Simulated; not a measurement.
**Cost against accuracy in the optics of InP**

How far do the settings move the optical read-outs of InP? The cell comes from an older database entry, whose edges can differ from later determinations, mostly by under a per cent.

Main program and level: unnamed code; DFT, PBE, plane-wave PAW, default files, scalar-relativistic, independent-particle optical response without local fields.

The database entry behind the starting cell differs from later determinations by our own check (0.1 to 0.3 % short, probably kX units), so it need not match the best structure at ambient conditions.

## 1. The structure

It takes space group F-43m (No. 216, cubic). The conventional cell has a = 5.861 Å, b = 5.861 Å, c = 5.861 Å, α = 90.00°, β = 90.00°, γ = 90.00°. Nearest to In lie 4 P at 2.54 Å. Nearest to P lie 4 In at 2.54 Å. Farther neighbours are not listed.

## 2. Spectrum

The spectrum is a sum over vertical transitions between filled and empty bands at the fixed density, so many empty bands are needed.

The input, input.yaml:

```yaml
crystal:
  lattice:
    - [0.0, 2.9305, 2.9305]
    - [2.9305, 0.0, 2.9305]
    - [2.9305, 2.9305, 0.0]
  atoms:
    - { symbol: In, position: [0.0, 0.0, 0.0] }
    - { symbol: P, position: [0.75, 0.75, 0.75] }
kpoints:
  mp_grid: { grid: [7, 7, 7] }
scf:
  occupations: { method: fixed }
hamiltonian:
  xc: pbe
  pseudopotentials: { kind: paw }
output:
  optics:
    e_range: [0, 14]
    de: 0.05
    sigma: 0.1
    nscf_kmesh: { grid: [8, 8, 8] }
    bands: { spectra_wanted_up_to: 14 }
```

On the command line:

```console
dft run input.yaml --threads 4 --pin off --max-ram 8192MiB --backend cpu --events-out ev --progress --plain --runs-dir out
```

Numbers of over 12 decimals in the logs are rounded to 6 here.

The log of the run:

```text
[...]
Crystal: 2 atoms, lattice volume = 50.333 Å³
Basis set: ecut = 420 eV, 941 PW (Γ)
Bands: 13, of which v1, the nominal top of the filled ones, is band 9 counted from 1 (8 counted from 0)
[...]
Space group: F-43m (ITA 216), of the structure as read, at distance tolerance 3.7e-5 Å
k-points: 20 of 343 (time reversal used)
[...]
preconditioner: auto → none  [insulator: Δε(μ)=0.702 eV  Ē_g=14.743 eV  n_scr=14 (ndim 8)  ℏωp=22.2 eV  f_vac=0.021  ε∞_Penn≈3.3]
[...]
SCF 1 converged in 8 iterations: F = -6353.978111 eV  dr2 = 9.81e-12
[...]
SCF converged after 8 iterations
Free energy (F): -6353.978111 eV
[...]
Fermi energy:    6.998129 eV
[...]
(head of the table of spectra)
# eps_inf(xx yy zz) = 11.395245 11.395245 11.395245
# eps_inf_bands = all
# eps_inf_summed_bands(xx yy zz) = 11.288509 11.288509 11.288509
# eps_inf_completed(xx yy zz) = 11.395245 11.395245 11.395245
# k_sum = mesh_cells
# eps2_relative_error = 0.0031
# eps_inf_relative_error = 0.0037
# f_sum_n_eff(xx yy zz) = 10.570179 10.570179 10.570179 of n_electrons = 18.000000
# f_sum_n_eff_momentum_only(xx yy zz) = 9.015540 9.015540 9.015540
# n_bands = 27
# n_bands_set_by = photon_energy
# valid_up_to_ev = 22.526777
# evaluated_top_ev = 40.500000
# all_electron_strengths = true
# band_completion = completed
# lanczos_steps = 9
# wanted_up_to_ev = 14.000000
# change_inside_cells = 0.0008 (estimated)
```

Run time: 9.9 s. Hardware: 4 threads of Intel Xeon at 2.50GHz (Skylake/Cascade Lake), shared host; peak memory 0.55 GiB.

Read-outs, printed or worked out from the files:

```
electronic dielectric constant ε∞, mean over x, y and z (by symmetry where fewer were run)                                                          : 11.40
absorption onset, first axis (α over 10⁴ cm⁻¹, or the direct gap if that lies higher)                                                               : 0.8228 eV
main peak of Im epsilon, first axis                                                                                                                 : 4.297 eV
photocurrent from vertical transitions in a film 500 nm thick on a perfect mirror (two passes), AM1.5G, no front reflection, all carriers collected : 54.07 mA/cm²
least direct gap on the mesh                                                                                                                        : 0.7148 eV
bands summed                                                                                                                                        : 27
spectra valid up to                                                                                                                                 : 22.53 eV
program's estimate of the k-sum error in Im epsilon                                                                                                 : 0.31 %
electrons in the f-sum                                                                                                                              : 10.57
```

Im ε, any direction against photon energy; read off at these points:

```csv
photon energy (eV),"Im ε, any direction"
0.500,5.8e-4
0.750,0.516
1.000,1.36
1.250,1.67
1.500,2.01
1.750,2.42
2.000,3.16
2.250,4.88
2.500,11.9
2.550,12.6
2.750,11.5
3.000,9.95
3.250,8.97
3.500,8.49
3.750,8.82
4.000,17.9
4.250,30.8
4.300,32.4
4.500,18.6
4.750,14.1
5.000,10.7
5.250,8.90
5.500,10.5
5.600,12.7
5.750,10.7
6.000,8.04
6.250,6.39
6.500,5.22
6.750,4.36
7.000,3.73
7.250,3.27
7.500,3.01
7.750,2.63
8.000,2.23
8.250,2.48
8.500,2.02
8.750,1.73
9.000,1.35
9.250,1.38
9.500,1.40
9.750,1.26
10.000,1.14
10.250,0.950
10.500,0.830
10.750,0.690
11.000,0.603
11.250,0.616
11.500,0.556
11.750,0.485
12.000,0.461
12.250,0.469
12.500,0.448
12.750,0.438
13.000,0.428
13.250,0.321
13.500,0.268
13.750,0.231
14.000,0.212
```

The most distinct maxima of the Im ε, any direction lie at 2.55, 4.30 and 5.60 eV, the highest at 4.3 eV. 

## 3. Scissors of 0.4 eV

A scissors shift moves all empty bands up rigidly, as a cheap stand-in for the quasiparticle correction.

input.yaml: that of step 2 with these lines changed.

```diff
@@ -20,2 +20,3 @@
     sigma: 0.1
+    scissors: 0.4
     nscf_kmesh: { grid: [8, 8, 8] }
```

The log of the run:

```text
[...]
Crystal: 2 atoms, lattice volume = 50.333 Å³
Basis set: ecut = 420 eV, 941 PW (Γ)
Bands: 13, of which v1, the nominal top of the filled ones, is band 9 counted from 1 (8 counted from 0)
[...]
k-points: 20 of 343 (time reversal used)
[...]
SCF 1 converged in 8 iterations: F = -6353.978111 eV  dr2 = 9.81e-12
[...]
SCF converged after 8 iterations
Free energy (F): -6353.978111 eV
[...]
Fermi energy:    6.998129 eV
[...]
(head of the table of spectra)
# eps_inf(xx yy zz) = 10.288798 10.288798 10.288798
# eps_inf_bands = all
# eps_inf_summed_bands(xx yy zz) = 10.178530 10.178530 10.178530
# eps_inf_completed(xx yy zz) = 10.288798 10.288798 10.288798
# k_sum = mesh_cells
# eps2_relative_error = 0.0031
# eps_inf_relative_error = 0.0037
# f_sum_n_eff(xx yy zz) = 10.335086 10.335086 10.335086 of n_electrons = 18.000000
# f_sum_n_eff_momentum_only(xx yy zz) = 8.913199 8.913199 8.913199
# n_bands = 26
# n_bands_set_by = photon_energy
# valid_up_to_ev = 22.276952
# evaluated_top_ev = 40.050000
# all_electron_strengths = true
# band_completion = completed
# lanczos_steps = 9
# wanted_up_to_ev = 14.000000
# change_inside_cells = 0.0008 (estimated)
```

The job ended after 12 s (4 threads; peak memory 0.54 GiB; 39 s of CPU time).

This step gave:

```
electronic dielectric constant ε∞, mean over x, y and z (by symmetry where fewer were run)                                                          : 10.29
absorption onset, first axis (α over 10⁴ cm⁻¹, or the direct gap if that lies higher)                                                               : 1.165 eV
main peak of Im epsilon, first axis                                                                                                                 : 4.697 eV
photocurrent from vertical transitions in a film 500 nm thick on a perfect mirror (two passes), AM1.5G, no front reflection, all carriers collected : 40.96 mA/cm²
least direct gap on the mesh                                                                                                                        : 1.115 eV
bands summed                                                                                                                                        : 26
spectra valid up to                                                                                                                                 : 22.28 eV
electrons in the f-sum                                                                                                                              : 10.34
```

The runs together. Table of Im ε by photon energy; read off at these points:

```csv
photon energy (eV),base run,scissors of 0.4 eV
0.500,5.8e-4,0
0.750,0.516,0
1.000,1.36,0.0276
1.250,1.67,0.959
1.500,2.01,1.49
1.750,2.42,1.77
2.000,3.16,2.13
2.250,4.88,2.63
2.500,11.9,3.61
2.550,12.6,3.94
2.750,11.5,6.86
3.000,9.95,12.5
3.250,8.97,10.8
3.500,8.49,9.50
3.750,8.82,8.71
4.000,17.9,8.47
4.250,30.8,10.5
4.300,32.4,12.5
4.500,18.6,22.1
4.700,14.4,32.4
4.750,14.1,30.4
5.000,10.7,15.5
5.250,8.90,12.9
5.500,10.5,9.72
5.600,12.7,9.08
5.750,10.7,8.85
6.000,8.04,12.7
6.250,6.39,9.32
6.500,5.22,7.33
6.750,4.36,5.87
7.000,3.73,4.84
7.250,3.27,4.09
7.500,3.01,3.53
7.750,2.63,3.13
8.000,2.23,2.91
8.250,2.48,2.43
8.500,2.02,2.35
8.750,1.73,2.30
9.000,1.35,1.89
9.250,1.38,1.56
9.500,1.40,1.34
9.750,1.26,1.41
10.000,1.14,1.31
10.250,0.950,1.24
10.500,0.830,1.06
10.750,0.690,0.897
11.000,0.603,0.774
11.250,0.616,0.644
11.500,0.556,0.597
11.750,0.485,0.622
12.000,0.461,0.518
12.250,0.469,0.471
12.500,0.448,0.462
12.750,0.438,0.462
13.000,0.428,0.442
13.250,0.321,0.443
13.500,0.268,0.385
13.750,0.231,0.298
14.000,0.212,0.251
```

ε∞ goes from 11.4 to 10.3, the least direct gap goes from 0.715 to 1.11 eV, the onset goes from 0.823 to 1.16 eV and the main peak goes from 4.30 to 4.70 eV, at about the same cost.

## 4. Scissors of 0.8 eV

The gap is opened by hand; the transitions move up and the static response falls.

input.yaml: that of step 3 with these lines changed.

```diff
@@ -20,3 +20,3 @@
     sigma: 0.1
-    scissors: 0.4
+    scissors: 0.8
     nscf_kmesh: { grid: [8, 8, 8] }
```

The log of the run:

```text
[...]
Crystal: 2 atoms, lattice volume = 50.333 Å³
Basis set: ecut = 420 eV, 941 PW (Γ)
Bands: 13, of which v1, the nominal top of the filled ones, is band 9 counted from 1 (8 counted from 0)
[...]
k-points: 20 of 343 (time reversal used)
[...]
SCF 1 converged in 8 iterations: F = -6353.978111 eV  dr2 = 9.81e-12
[...]
SCF converged after 8 iterations
Free energy (F): -6353.978111 eV
[...]
Fermi energy:    6.998129 eV
[...]
(head of the table of spectra)
# eps_inf(xx yy zz) = 9.439389 9.439389 9.439389
# eps_inf_bands = all
# eps_inf_summed_bands(xx yy zz) = 9.330185 9.330185 9.330185
# eps_inf_completed(xx yy zz) = 9.439389 9.439389 9.439389
# k_sum = mesh_cells
# eps2_relative_error = 0.0031
# eps_inf_relative_error = 0.0037
# f_sum_n_eff(xx yy zz) = 10.335086 10.335086 10.335086 of n_electrons = 18.000000
# f_sum_n_eff_momentum_only(xx yy zz) = 8.913199 8.913199 8.913199
# n_bands = 26
# n_bands_set_by = photon_energy
# valid_up_to_ev = 22.676952
# evaluated_top_ev = 40.450000
# all_electron_strengths = true
# band_completion = completed
# lanczos_steps = 8
# wanted_up_to_ev = 14.000000
# change_inside_cells = 0.0005 (estimated)
```

Elapsed: 12 s, on 4 threads; peak memory 0.55 GiB.

Read-outs, printed or worked out from the files:

```
electronic dielectric constant ε∞, mean over x, y and z (by symmetry where fewer were run)                                                          : 9.439
absorption onset, first axis (α over 10⁴ cm⁻¹, or the direct gap if that lies higher)                                                               : 1.534 eV
main peak of Im epsilon, first axis                                                                                                                 : 5.097 eV
photocurrent from vertical transitions in a film 500 nm thick on a perfect mirror (two passes), AM1.5G, no front reflection, all carriers collected : 27.10 mA/cm²
least direct gap on the mesh                                                                                                                        : 1.515 eV
spectra valid up to                                                                                                                                 : 22.68 eV
```

The Im ε has structure finer than the step of the table below, so its rows give means over 0.5 eV, whole bins alone (the curve runs from 0 to 14 eV). Peaks (eV: height): base run 2.55: 12.6, 4.30: 32.4, 5.60: 12.7; scissors of 0.8 eV 3.35: 12.5, 5.10: 32.4, 6.40: 12.7.

The runs together. Table of Im ε by photon energy; means over each step:

```csv
photon energy (eV),base run,scissors of 0.8 eV
0.5,0.0668,0
1.0,1.27,0
1.5,2.01,0.439
2.0,3.29,1.61
2.5,10.1,2.36
3.0,10.0,5.10
3.5,8.61,11.5
4.0,17.9,9.21
4.5,21.3,9.56
5.0,11.0,25.0
5.5,10.6,14.9
6.0,8.17,9.51
6.5,5.27,10.7
7.0,3.76,6.77
7.5,2.99,4.55
8.0,2.39,3.38
8.5,2.06,2.70
9.0,1.44,2.34
9.5,1.36,1.76
10.0,1.13,1.38
10.5,0.823,1.29
11.0,0.620,0.996
11.5,0.559,0.723
12.0,0.467,0.607
12.5,0.450,0.503
13.0,0.406,0.463
13.5,0.271,0.442
```

ε∞ goes from 11.4 to 9.44, the least direct gap goes from 0.715 to 1.51 eV, the onset goes from 0.823 to 1.53 eV and the main peak goes from 4.30 to 5.10 eV, at about the same cost.

## 5. Scissors of 1.2 eV

input.yaml: that of step 4 with these lines changed.

```diff
@@ -20,3 +20,3 @@
     sigma: 0.1
-    scissors: 0.8
+    scissors: 1.2
     nscf_kmesh: { grid: [8, 8, 8] }
```

The log of the run:

```text
[...]
Crystal: 2 atoms, lattice volume = 50.333 Å³
Basis set: ecut = 420 eV, 941 PW (Γ)
Bands: 13, of which v1, the nominal top of the filled ones, is band 9 counted from 1 (8 counted from 0)
[...]
k-points: 20 of 343 (time reversal used)
[...]
SCF 1 converged in 8 iterations: F = -6353.978111 eV  dr2 = 9.81e-12
[...]
SCF converged after 8 iterations
Free energy (F): -6353.978111 eV
[...]
Fermi energy:    6.998129 eV
[...]
(head of the table of spectra)
# eps_inf(xx yy zz) = 8.755175 8.755175 8.755175
# eps_inf_bands = all
# eps_inf_summed_bands(xx yy zz) = 8.641570 8.641570 8.641570
# eps_inf_completed(xx yy zz) = 8.755175 8.755175 8.755175
# k_sum = mesh_cells
# eps2_relative_error = 0.0031
# eps_inf_relative_error = 0.0037
# f_sum_n_eff(xx yy zz) = 10.096962 10.096962 10.096962 of n_electrons = 18.000000
# f_sum_n_eff_momentum_only(xx yy zz) = 8.812277 8.812277 8.812277
# n_bands = 25
# n_bands_set_by = photon_energy
# valid_up_to_ev = 22.706832
# evaluated_top_ev = 39.900000
# all_electron_strengths = true
# band_completion = completed
# lanczos_steps = 8
# wanted_up_to_ev = 14.000000
# change_inside_cells = 0.0006 (estimated)
```

It took 11 s on 4 threads; peak memory 0.54 GiB.

Read-outs, printed or worked out from the files:

| Item | Value |
| --- | --- |
| electronic dielectric constant ε∞, mean over x, y and z (by symmetry where fewer were run) | 8.755 |
| absorption onset, first axis (α over 10⁴ cm⁻¹, or the direct gap if that lies higher) | 1.915 eV |
| main peak of Im epsilon, first axis | 5.497 eV |
| photocurrent from vertical transitions in a film 500 nm thick on a perfect mirror (two passes), AM1.5G, no front reflection, all carriers collected | 15.99 mA/cm² |
| least direct gap on the mesh | 1.915 eV |
| bands summed | 25 |
| spectra valid up to | 22.71 eV |
| electrons in the f-sum | 10.10 |

The Im ε has structure finer than the step of the table below, so its rows give means over 0.5 eV, whole bins alone (the curve runs from 0 to 14 eV). Peaks (eV: height): base run 2.55: 12.6, 4.30: 32.4, 5.60: 12.7; scissors of 1.2 eV 3.75: 12.5, 5.50: 32.4, 6.80: 12.7.

The runs together. The Im ε by photon energy; means over each step:

```csv
photon energy (eV),base run,scissors of 1.2 eV
0.5,0.0668,0
1.0,1.27,0
1.5,2.01,3.1e-4
2.0,3.29,0.707
2.5,10.1,1.74
3.0,10.0,2.59
3.5,8.61,6.80
4.0,17.9,11.2
4.5,21.3,8.92
5.0,11.0,11.4
5.5,10.6,25.2
6.0,8.17,13.3
6.5,5.27,9.49
7.0,3.76,10.2
7.5,2.99,6.20
8.0,2.39,4.26
8.5,2.06,3.24
9.0,1.44,2.55
9.5,1.36,2.29
10.0,1.13,1.63
10.5,0.823,1.38
11.0,0.620,1.24
11.5,0.559,0.934
12.0,0.467,0.678
12.5,0.450,0.597
13.0,0.406,0.484
13.5,0.271,0.460
```

ε∞ goes from 11.4 to 8.76, the least direct gap goes from 0.715 to 1.91 eV, the onset goes from 0.823 to 1.91 eV and the main peak goes from 4.30 to 5.50 eV, at about the same cost.

## 6. Scissors of 1.6 eV

input.yaml: that of step 5 with these lines changed.

```diff
@@ -20,3 +20,3 @@
     sigma: 0.1
-    scissors: 1.2
+    scissors: 1.6
     nscf_kmesh: { grid: [8, 8, 8] }
```

The log of the run:

```text
[...]
Crystal: 2 atoms, lattice volume = 50.333 Å³
Basis set: ecut = 420 eV, 941 PW (Γ)
Bands: 13, of which v1, the nominal top of the filled ones, is band 9 counted from 1 (8 counted from 0)
[...]
k-points: 20 of 343 (time reversal used)
[...]
SCF 1 converged in 8 iterations: F = -6353.978111 eV  dr2 = 9.81e-12
[...]
SCF converged after 8 iterations
Free energy (F): -6353.978111 eV
[...]
Fermi energy:    6.998129 eV
[...]
(head of the table of spectra)
# eps_inf(xx yy zz) = 8.186310 8.186310 8.186310
# eps_inf_bands = all
# eps_inf_summed_bands(xx yy zz) = 8.073634 8.073634 8.073634
# eps_inf_completed(xx yy zz) = 8.186310 8.186310 8.186310
# k_sum = mesh_cells
# eps2_relative_error = 0.0031
# eps_inf_relative_error = 0.0037
# f_sum_n_eff(xx yy zz) = 10.096962 10.096962 10.096962 of n_electrons = 18.000000
# f_sum_n_eff_momentum_only(xx yy zz) = 8.812277 8.812277 8.812277
# n_bands = 25
# n_bands_set_by = photon_energy
# valid_up_to_ev = 23.106832
# evaluated_top_ev = 40.300000
# all_electron_strengths = true
# band_completion = completed
# lanczos_steps = 8
# wanted_up_to_ev = 14.000000
# change_inside_cells = 0.0005 (estimated)
```

Elapsed: 12 s, on 4 threads; peak memory 0.54 GiB.

Numbers from this step:

```
electronic dielectric constant ε∞, mean over x, y and z (by symmetry where fewer were run)                                                          : 8.186
absorption onset, first axis (α over 10⁴ cm⁻¹, or the direct gap if that lies higher)                                                               : 2.315 eV
main peak of Im epsilon, first axis                                                                                                                 : 5.897 eV
photocurrent from vertical transitions in a film 500 nm thick on a perfect mirror (two passes), AM1.5G, no front reflection, all carriers collected : 8.484 mA/cm²
least direct gap on the mesh                                                                                                                        : 2.315 eV
spectra valid up to                                                                                                                                 : 23.11 eV
```

The Im ε has structure finer than the step of the table below, so its rows give means over 0.5 eV, whole bins alone (the curve runs from 0 to 14 eV). Peaks (eV: height): base run 2.55: 12.6, 4.30: 32.4, 5.60: 12.7; scissors of 1.6 eV 4.15: 12.5, 5.90: 32.4, 7.20: 12.7.

The runs together. The Im ε by photon energy; means over each step:

```csv
photon energy (eV),base run,scissors of 1.6 eV
0.5,0.0668,0
1.0,1.27,0
1.5,2.01,0
2.0,3.29,0.00849
2.5,10.1,0.997
3.0,10.0,1.87
3.5,8.61,2.89
4.0,17.9,8.56
4.5,21.3,10.6
5.0,11.0,8.72
5.5,10.6,14.2
6.0,8.17,23.9
6.5,5.27,12.1
7.0,3.76,10.0
7.5,2.99,9.18
8.0,2.39,5.71
8.5,2.06,3.99
9.0,1.44,3.11
9.5,1.36,2.44
10.0,1.13,2.20
10.5,0.823,1.52
11.0,0.620,1.38
11.5,0.559,1.19
12.0,0.467,0.877
12.5,0.450,0.643
13.0,0.406,0.582
13.5,0.271,0.473
```

ε∞ goes from 11.4 to 8.19, the least direct gap goes from 0.715 to 2.31 eV, the onset goes from 0.823 to 2.31 eV and the main peak goes from 4.30 to 5.90 eV, at about the same cost.

(Part 1 of 2 ends here.)

[Logs are printed without paths, hosts, clocks, repeated set-up lines and the standing remarks that a program may print on its own settings, such as how far it seeks lower states.]

[Hosts, paths, dates, database ids (printed as entryN), source tags and the programs' standing remarks are cut or masked in the printed files.]
